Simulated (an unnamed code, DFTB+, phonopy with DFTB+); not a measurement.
**WN2 (P-6m2): a ladder of cost for phonons**

Aim: how near do cheap force models come to DFT for the phonons of WN2 (P-6m2)?

Calculated with the unnamed code; DFT LDA, scalar-relativistic, plane waves, PAW (first level).

**1. Set-up**

Symmetry: P-6m2, No. 187, hexagonal system. Conventional cell: a = 2.916 Å, b = 2.916 Å, c = 3.901 Å, α = 90.00°, β = 90.00°, γ = 120.00°. Nearest to W lie 6 N at 2.09 Å. Nearest to N lie 1 N at 1.42 Å and 3 W at 2.09 Å. Farther neighbours and most contacts between anions are not listed.

**2. A first look**

A cheap run with smearing and empty bands tells whether the crystal has a gap, which sets the smearing width and the k meshes later on.

File input.yaml:

```yaml
crystal:
  lattice:
    - [2.91641172, 0.0, 0.0]
    - [-1.45820586, 2.52568664, 0.0]
    - [0.0, 0.0, 3.90110873]
  atoms:
    - { symbol: W, position: [0.66666667, 0.33333333, 0.5] }
    - { symbol: "N", position: [0.0, 0.0, 0.81824904] }
    - { symbol: "N", position: [0.0, 0.0, 0.18175096] }
kpoints:
  mp_grid: { grid: [9, 9, 6] }
hamiltonian:
  xc: lda
scf:
  occupations: { method: gaussian, width: 0.1 }
output:
  forces: true
  stress: true
  eigenvalues: true
```

On the command line:

```sh
$ dft run input.yaml --threads 2 --pin off --max-ram 5120MiB --backend cpu --events-out ev --progress --plain --runs-dir out
```

Numbers of over 12 decimals in the logs are rounded to 6 here.

Log:

```text
Engine: dft, x86_64-unknown-linux-gnu
Pseudopotentials: kind: paw
Pseudopotential: W, paw, valence charge 14, recommended cutoff 420 eV (normal), W.paw
Pseudopotential: N, paw, valence charge 5, recommended cutoff 420 eV (normal), N.paw
Functional definition: SPW92
  exchange = slater_x
  correlation = pw_c
Crystal: 3 atoms, lattice volume = 28.735 Å³
Basis set: ecut = 420 eV, 565 PW (Γ)
Bands: 16, of which v1, the nominal top of the filled ones, is band 12 counted from 1 (11 counted from 0)
Symmetry: 12 space group operations
Space group: P-6m2 (ITA 187), of the structure as read, at distance tolerance 3.1e-5 Å
k-points: 48 of 486 (time reversal used)
Non-local potential: W, projectors of the file, l = 0: 3, l = 1: 2, l = 2: 2, l = 3: 1
Non-local potential: N, projectors of the file, l = 0: 2, l = 1: 2, l = 2: 1
PAW form: soft (Blöchl's): semilocal exchange-correlation on the pseudo side does not see the compensation charge
[...]
E_core_change = 0.443241  (= ΣΔE_core)
  E_smearing   = -0.000000  (= −TS)
  E_closure    = 0.000000  (closes the sum)
  Σ components = -10879.154354   (vs F -10879.154354, Δ=0.00e0)
--- Forces (eV/Å), atoms counted from 1 ---
  atom   1  W      0.00000000    -0.00000000     0.00000000
  atom   2  N      0.00000000    -0.00000000     0.09027750
  atom   3  N      0.00000000    -0.00000000    -0.09027750
  max |Σ_I F_I| component: 5.92e-16 eV/Å
--- Stress (GPa, compression-positive) ---
      -12.105494       0.000000       0.000000
       -0.000000     -12.105494       0.000000
        0.000000       0.000000     -14.409107
  P = ⅓ Tr σ = -12.8734 GPa (-128.734 kbar)
--- Band table (eV; the first three rows and the last of 48) ---
  k-point 0: bands = [... 8 lower, 11.2540, 15.2275, 15.2275, 16.1489, 18.6586, 18.6586, 20.8653, 21.5820]
  k-point 1: bands = [... 8 lower, 11.4060, 14.6671, 14.6671, 15.9340, 19.1540, 19.1540, 20.9706, 21.5274]
  k-point 2: bands = [... 8 lower, 11.8411, 13.6587, 13.6587, 15.0625, 19.6968, 19.6968, 21.5343, 21.6817]
  k-point 47: bands = [... 8 lower, 11.2030, 13.5542, 13.6922, 17.3360, 18.9758, 19.1523, 21.6568, 22.9154]
[key lines of the parts left out:]
SCF converged after 6 iterations
Free energy (F): -10879.154354 eV
Fermi energy:    17.961094 eV
```

The job ended after 2 s (2 threads of Intel Xeon Platinum 8488C (Sapphire Rapids), shared host; peak memory 0.35 GiB).

Numbers from this step:

```
pressure          : -12.87 GPa
gap on the k-mesh : 1.250 eV
volume per atom   : 9.578 Å³
```

A gap of 1.3 eV opens on this mesh, so the crystal is taken as an insulator; the start stands at -13 GPa.

**3. Rough relaxation**

The start is far from rest, so a first relaxation with loose thresholds takes it most of the way.

input.yaml, as its differences from that of step 2:

```diff
@@ -19 +19,6 @@
   eigenvalues: true
+relax:
+  adjacent_minimum: "off"
+  f_tol: 0.05
+  max_steps: 80
+  cell: { stress_tol: 0.5 }
```

Log:

```text
[...]
Crystal: 3 atoms, lattice volume = 28.735 Å³
Basis set: ecut = 420 eV, 565 PW (Γ)
Bands: 16, of which v1, the nominal top of the filled ones, is band 12 counted from 1 (11 counted from 0)
Symmetry: 12 space group operations
[...]
k-points: 48 of 486 (time reversal used)
[...]
SCF iter   1: F=—  HF=-10879.174573 eV  |F-HF|=—  |Δ(HF+E_count)|=         —  Δρ=1.89e-2  dr2=1.03e-1  ethr=1.77e-3  ⟨swp⟩=5.6  Hψ=4029  notcnv=0
[...]
SCF iter   6: F=-10879.154354 eV  HF=-10879.154354 eV  |F-HF|=6.47e-9  |Δ(HF+E_count)|=   5.35e-8  Δρ=8.12e-6  dr2=9.84e-9  ethr=4.17e-10  ⟨swp⟩=6.1  Hψ=3607  notcnv=0
SCF 1 converged in 6 iterations: F = -10879.154354 eV  dr2 = 9.84e-9
[...]
P = ⅓ Tr σ = -0.2427 GPa (-2.427 kbar)
--- Band table (eV; the first three rows and the last of 48) ---
  k-point 0: bands = [... 8 lower, 11.8518, 15.9818, 15.9818, 16.8031, 19.4141, 19.4141, 21.7829, 22.5229]
  k-point 1: bands = [... 8 lower, 12.0063, 15.3878, 15.3878, 16.5770, 19.9527, 19.9527, 21.9004, 22.4582]
  k-point 2: bands = [... 8 lower, 12.4494, 14.3392, 14.3392, 15.6951, 20.5492, 20.5492, 22.4770, 22.6068]
  k-point 47: bands = [... 8 lower, 11.7534, 14.2674, 14.3926, 18.1537, 19.9136, 20.0594, 22.5085, 24.0268]
--- Relaxed structure (5 steps of the walk, 5 accepted, 1 SCFs on fresh bases) ---
  F+E_penalty+E_count = -10879.19556987 eV   max|allowed force component| = 1.340e-3 eV/Å   (the final SCF, on the basis selected at the relaxed cell)
  cell:  # Å, volume = 27.7528 Å³
    - [2.878203, 0.0, 0.0]
    - [-1.439101, 2.492597, 0.0]
    - [0.0, 0.0, 3.868419]
  atoms:
    - { symbol: W, position: [0.666667, 0.333333, 0.500000] }
    - { symbol: N, position: [-8.635067971604497e-17, 6.167905696957429e-17, 0.819515] }
    - { symbol: N, position: [-8.635067971604497e-17, 6.167905696957429e-17, 0.180485] }
[key lines of the parts left out:]
SCF converged after 6 iterations
Free energy (F): -10879.195570 eV
Fermi energy:    18.783876 eV
```

It took 6.4 s on 2 threads; peak memory 0.38 GiB.

The steps of the relaxation:

```csv
step,energy less that of the first step (eV),largest force component (eV/Å),pressure (GPa),volume (Å³)
1,0.0000,0.0903,-12.87,28.74
2,-0.0360,0.3465,3.65,27.44
3,-0.0451,0.1793,0.00,27.77
4,-0.0456,0.1112,-0.12,27.77
5,-0.0459,0.0006,0.01,27.75
6*,-0.0412,0.0013,-0.24,27.75
```

Relaxation steps marked * repeat the geometry before them on a plane-wave basis chosen anew for their cell, so energy and pressure can jump there.

The run keeps the 12 symmetry operations that it works with, so distortions that break them were not tested.

```csv
"conventional cell, symmetrised",before,after,change
a (Å),2.916,2.878,-1.3 %
b (Å),2.916,2.878,-1.3 %
c (Å),3.901,3.868,-0.8 %
volume (Å³/atom),9.58,9.25,-3.4 %
```

Final coordinates:

```cif
data_structure
_symmetry_space_group_name_H-M 'P 1'
_symmetry_Int_Tables_number 1
_cell_length_a 2.8782
_cell_length_b 2.8782
_cell_length_c 3.8684
_cell_angle_alpha 90.000
_cell_angle_beta 90.000
_cell_angle_gamma 120.000
_cell_volume 27.75
loop_
_atom_site_label
_atom_site_type_symbol
_atom_site_fract_x
_atom_site_fract_y
_atom_site_fract_z
_atom_site_occupancy
W1 W 0.66667 0.33333 0.50000 1
N2 N 0.00000 0.00000 0.81952 1
N3 N 0.00000 0.00000 0.18048 1
```

Numbers from this step:

- pressure: -0.2427 GPa
- gap on the k-mesh: 1.260 eV
- volume per atom: 9.251 Å³

**4. Relaxation**

Harmonic phonons need atoms free of forces, and the cell at zero pressure is wanted, so the reference level first brings cell and atoms to rest.

input.yaml, the sections that differ from step 3:

```yaml
crystal:
  lattice:
    - [2.8782029628, 0.0, 0.0]
    - [-1.4391014814, 2.4925968831, 0.0]
    - [0.0, 0.0, 3.8684188988]
  atoms:
    - { symbol: W, position: [0.6666666667, 0.3333333333, 0.5] }
    - { symbol: "N", position: [0.0, 0.0, 0.8195152222] }
    - { symbol: "N", position: [0.0, 0.0, 0.1804847778] }
scf:
  occupations: { method: gaussian, width: 0.02 }
relax:
  adjacent_minimum: "off"
  f_tol: 0.005
  max_steps: 80
  cell: { stress_tol: 0.05 }
# kpoints, hamiltonian, output: as in step 3
```

Log:

```text
[...]
Crystal: 3 atoms, lattice volume = 27.753 Å³
Basis set: ecut = 420 eV, 529 PW (Γ)
Bands: 16, of which v1, the nominal top of the filled ones, is band 12 counted from 1 (11 counted from 0)
Symmetry: 12 space group operations
[...]
k-points: 48 of 486 (time reversal used)
[...]
SCF iter   1: F=—  HF=-10879.216757 eV  |F-HF|=—  |Δ(HF+E_count)|=         —  Δρ=1.99e-2  dr2=1.04e-1  ethr=1.77e-3  ⟨swp⟩=6.1  Hψ=4132  notcnv=0
[...]
SCF iter   6: F=-10879.195570 eV  HF=-10879.195570 eV  |F-HF|=7.89e-9  |Δ(HF+E_count)|=   2.15e-8  Δρ=7.39e-6  dr2=1.02e-8  ethr=4.17e-10  ⟨swp⟩=6.2  Hψ=3661  notcnv=0
SCF 1 converged in 6 iterations: F = -10879.195570 eV  dr2 = 1.02e-8
[...]
relax step   1: F+E_penalty+E_count = -10879.19556986 eV  Δ(F+E_penalty+E_count) = +0.000e0 eV  max|allowed force component| = 1.307e-3 eV/Å  Δτ_max = 0.0000 Å  P = -0.242 GPa  Ω = 27.753 Å³  (6 SCF iters, dr2 threshold 1.00e-7 eV, accepted)
[...]
relax step   2: F+E_penalty+E_count = -10879.19566888 eV  Δ(F+E_penalty+E_count) = -9.902e-5 eV  max|allowed force component| = 4.840e-3 eV/Å  Δτ_max = 0.0001 Å  P = +0.031 GPa  Ω = 27.736 Å³  energy of the carried Pulay correction = +8.640e-5 eV  (6 SCF iters, dr2 threshold 3.00e-7 eV, accepted)
[...]
relax step   3: F+E_penalty+E_count = -10879.19556665 eV  Δ(F+E_penalty+E_count) = +1.022e-4 eV  max|allowed force component| = 4.706e-3 eV/Å  Δτ_max = 0.0000 Å  P = +0.026 GPa  Ω = 27.736 Å³  stress off target by 2.93e-2 GPa  SCF on the basis re-selected at this cell (its energy is not comparable with the rows above)  (8 SCF iters)
[...]
SCF converged after 8 iterations
Free energy (F): -10879.195567 eV
[...]
Internal energy: -10879.195567 eV  (E = F + TS)
E sigma→0 (E₀):  -10879.195567 eV
Fermi energy:    18.798708 eV
[...]
--- Forces (eV/Å), atoms counted from 1 ---
  atom   1  W     -0.00000000    -0.00000000     0.00000000
  atom   2  N     -0.00000000    -0.00000000     0.00470595
  atom   3  N      0.00000000    -0.00000000    -0.00470595
  max |Σ_I F_I| component: 2.31e-16 eV/Å
--- Stress (GPa, compression-positive) ---
        0.024366       0.000000       0.000000
        0.000000       0.024366      -0.000000
        0.000000      -0.000000       0.029266
  P = ⅓ Tr σ = 0.0260 GPa (0.260 kbar)
--- Band table (eV; the first three rows and the last of 48) ---
  k-point 0: bands = [... 8 lower, 11.8601, 15.9931, 15.9931, 16.8174, 19.4303, 19.4303, 21.7969, 22.5396]
  k-point 1: bands = [... 8 lower, 12.0147, 15.3987, 15.3987, 16.5916, 19.9691, 19.9691, 21.9146, 22.4748]
  k-point 2: bands = [... 8 lower, 12.4582, 14.3492, 14.3492, 15.7099, 20.5650, 20.5650, 22.4914, 22.6247]
  k-point 47: bands = [... 8 lower, 11.7642, 14.2798, 14.4050, 18.1671, 19.9321, 20.0736, 22.5278, 24.0460]
--- Relaxed structure (2 steps of the walk, 2 accepted, 1 SCFs on fresh bases) ---
[...]
cell:  # Å, volume = 27.7361 Å³
    - [2.877801, 0.0, 0]
    - [-1.438900, 2.492248, 0]
    - [0, 0, 3.867165]
  atoms:
    - { symbol: W, position: [0.666667, 0.333333, 0.5] }
    - { symbol: N, position: [-2.4670912278035718e-17, 0, 0.819487] }
    - { symbol: N, position: [-2.4672333263373267e-17, 0, 0.180513] }
```

The job ended after 4 s (2 threads; peak memory 0.39 GiB).

Little changed from the start: no atom moved by 0.005 Å and no cell edge by 0.1 %.

Numbers from this step:

```yaml
pressure: 0.02600 GPa
gap_on_the_k_mesh: 1.263 eV
volume_per_atom: 9.245 Å³
```

**5. Tight relaxation**

Linear response wants forces and stress near zero, so the relaxation is tightened. Mesh or smearing change with it, which can move the cell a little.

File input.yaml:

```yaml
crystal:
  lattice:
    - [2.8778005708, 0.0, 0.0]
    - [-1.4389002854, 2.4922484013, 0.0]
    - [0.0, 0.0, 3.8671646501]
  atoms:
    - { symbol: W, position: [0.6666666667, 0.3333333333, 0.5] }
    - { symbol: "N", position: [0.0, 0.0, 0.8194866536] }
    - { symbol: "N", position: [0.0, 0.0, 0.1805133464] }
kpoints:
  mp_grid: { grid: [9, 9, 8] }
hamiltonian:
  xc: lda
scf:
  occupations: { method: fixed }
output:
  forces: true
  stress: true
  eigenvalues: true
relax:
  adjacent_minimum: "off"
  f_tol: 0.001
  max_steps: 60
  cell: { stress_tol: 0.01 }
```

Log:

```text
[...]
Crystal: 3 atoms, lattice volume = 27.736 Å³
Basis set: ecut = 420 eV, 529 PW (Γ)
Bands: 16, of which v1, the nominal top of the filled ones, is band 12 counted from 1 (11 counted from 0)
Symmetry: 12 space group operations
[...]
k-points: 60 of 648 (time reversal used)
[...]
SCF iter   1: F=—  HF=-10879.216848 eV  |F-HF|=—  |Δ(HF+E_count)|=         —  Δρ=1.99e-2  dr2=1.04e-1  ethr=1.77e-3  ⟨swp⟩=4.7  Hψ=4562  notcnv=0  defer=101
[...]
SCF iter   7: F=-10879.195687 eV  HF=-10879.195687 eV  |F-HF|=7.53e-10  |Δ(HF+E_count)|=   2.78e-8  Δρ=2.52e-6  dr2=1.15e-9  ethr=4.17e-10  ⟨swp⟩=5.0  Hψ=3326  notcnv=0
SCF 1 converged in 7 iterations: F = -10879.195687 eV  dr2 = 1.15e-9
[...]
relax step   1: F+E_penalty+E_count = -10879.19568690 eV  Δ(F+E_penalty+E_count) = +0.000e0 eV  max|allowed force component| = 6.018e-3 eV/Å  Δτ_max = 0.0000 Å  P = +0.025 GPa  Ω = 27.736 Å³  (7 SCF iters, dr2 threshold 1.00e-7 eV, accepted)
[...]
relax step   2: F+E_penalty+E_count = -10879.19572694 eV  Δ(F+E_penalty+E_count) = -4.005e-5 eV  max|allowed force component| = 1.024e-3 eV/Å  Δτ_max = 0.0003 Å  P = +0.037 GPa  Ω = 27.729 Å³  energy of the carried Pulay correction = +3.983e-5 eV  (4 SCF iters, dr2 threshold 1.21e-7 eV, accepted)
[...]
relax step   5: F+E_penalty+E_count = -10879.19570496 eV  Δ(F+E_penalty+E_count) = -1.092e-6 eV  max|allowed force component| = 4.703e-3 eV/Å  Δτ_max = 0.0001 Å  P = -0.003 GPa  Ω = 27.734 Å³  energy of the carried Pulay correction = +9.157e-6 eV  (5 SCF iters, dr2 threshold 2.98e-10 eV, rejected (line search))
[...]
relax step   9: F+E_penalty+E_count = -10879.19568871 eV  Δ(F+E_penalty+E_count) = -2.963e-5 eV  max|allowed force component| = 1.836e-4 eV/Å  Δτ_max = 0.0000 Å  P = +0.001 GPa  Ω = 27.737 Å³  stress off target by 2.37e-3 GPa  SCF on the basis re-selected at this cell (its energy is not comparable with the rows above)  (5 SCF iters)
basis re-selected at this cell: Δ(F+E_penalty+E_count) = -2.963e-5 eV, ΔP = +0.001 GPa vs the last step (what re-selecting the basis moved, of the pressure what is left beyond the Pulay correction that the steps carried, after the strain that the cell walked since its last selection, with what the two solves' SCF thresholds leave and, on support functions, any second-order correction that the steps lacked; it is no m [...]
SCF converged after 5 iterations
Free energy (F): -10879.195689 eV
[...]
Internal energy: -10879.195689 eV  (E = F + TS)
E sigma→0 (E₀):  -10879.195689 eV
Fermi energy:    18.166850 eV
[...]
--- Forces (eV/Å), atoms counted from 1 ---
  atom   1  W      0.00000000     0.00000000     0.00000000
  atom   2  N      0.00000000     0.00000000     0.00018363
  atom   3  N      0.00000000     0.00000000    -0.00018363
  max |Σ_I F_I| component: 8.33e-16 eV/Å
--- Stress (GPa, compression-positive) ---
        0.002192       0.000000       0.000000
        0.000000       0.002192       0.000000
        0.000000       0.000000      -0.002375
  P = ⅓ Tr σ = 0.0007 GPa (0.007 kbar)
--- Band table (eV; the first three rows and the last of 60) ---
  k-point 0: bands = [... 8 lower, 11.8598, 15.9933, 15.9933, 16.8154, 19.4281, 19.4281, 21.7964, 22.5387]
  k-point 1: bands = [... 8 lower, 11.9470, 15.6305, 15.6305, 16.6957, 19.7673, 19.7673, 21.8561, 22.4919]
  k-point 2: bands = [... 8 lower, 12.2040, 14.8765, 14.8765, 16.2415, 20.3384, 20.3384, 22.1242, 22.4938]
  k-point 59: bands = [... 8 lower, 11.7626, 14.2796, 14.4045, 18.1668, 19.9314, 20.0732, 22.5251, 24.0446]
--- Relaxed structure (7 steps of the walk, 6 accepted, 2 SCFs on fresh bases) ---
[...]
cell:  # Å, volume = 27.7372 Å³
    - [2.877799, 0, 0]
    - [-1.438900, 2.492247, 0]
    - [0, 0, 3.867321]
  atoms:
    - { symbol: W, position: [0.666667, 0.333333, 0.5] }
    - { symbol: N, position: [-2.4671255610279644e-17, 0, 0.819512] }
    - { symbol: N, position: [-2.467198993112933e-17, 0, 0.180488] }
```

Wall time 9.7 s (2 threads); peak memory 0.39 GiB; 19 s of CPU time.

Little changed from the start: no atom moved by 0.005 Å and no cell edge by 0.1 %.

Worked out from the results:

* pressure: 6.70e-4 GPa
* gap on the k-mesh: 1.261 eV
* volume per atom: 9.246 Å³

The pressure is down to 6.7e-4 GPa, small enough for phonons.

[end of part 1 of 4]

[Host names and launcher messages were left out of these logs when they were recorded.]

[Logs are printed without paths, hosts, clocks, repeated set-up lines and the standing remarks that a program may print on its own settings, such as how far it seeks lower states.]

[Hosts, paths, dates, database ids (printed as entryN), source tags and the programs' standing remarks are cut or masked in the printed files.]
